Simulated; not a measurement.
# Calculated records

```json
{"subject": "YZn (Fm-3m): the cell at rest", "lattice_ang": [[0.0, 2.9149, 2.9149], [2.9149, 0.0, 2.9149], [2.9149, 2.9149, 0.0]], "atoms": [["Y", 0.0, 0.0, 0.0], ["Zn", 0.5, 0.5, 0.5]], "method": "DFT PBEsol, scalar-relativistic, plane waves, PAW; PAW set soft_1", "program": "unnamed code", "settings_of_one_run": "cutoff 420 eV, 12×12×12 k-mesh, Methfessel-Paxton occupations, smearing width 0.2 eV, PAW set soft 1", "cost": "3 runs, 8.9 s in all on 4 threads of Arm Neoverse V1, shared host (the runs of this entry)", "notes": "The runs are without spin polarisation, although the cell has an odd electron count. The PAW files were made for PBE and serve the other functionals too.", "results": {"space_group_after_relaxation_within_0p01_a": "Fm-3m", "lattice_constant_a": "5.830 Å", "lattice_constant_b": "5.830 Å", "lattice_constant_c": "5.830 Å", "volume_per_atom": "24.8 Å³"}}
```

[Logs are printed without paths, hosts, clocks, repeated set-up lines and the standing remarks that a program may print on its own settings, such as how far it seeks lower states.]

[Hosts, paths, dates, database ids (printed as entryN), source tags and the programs' standing remarks are cut or masked in the printed files.]
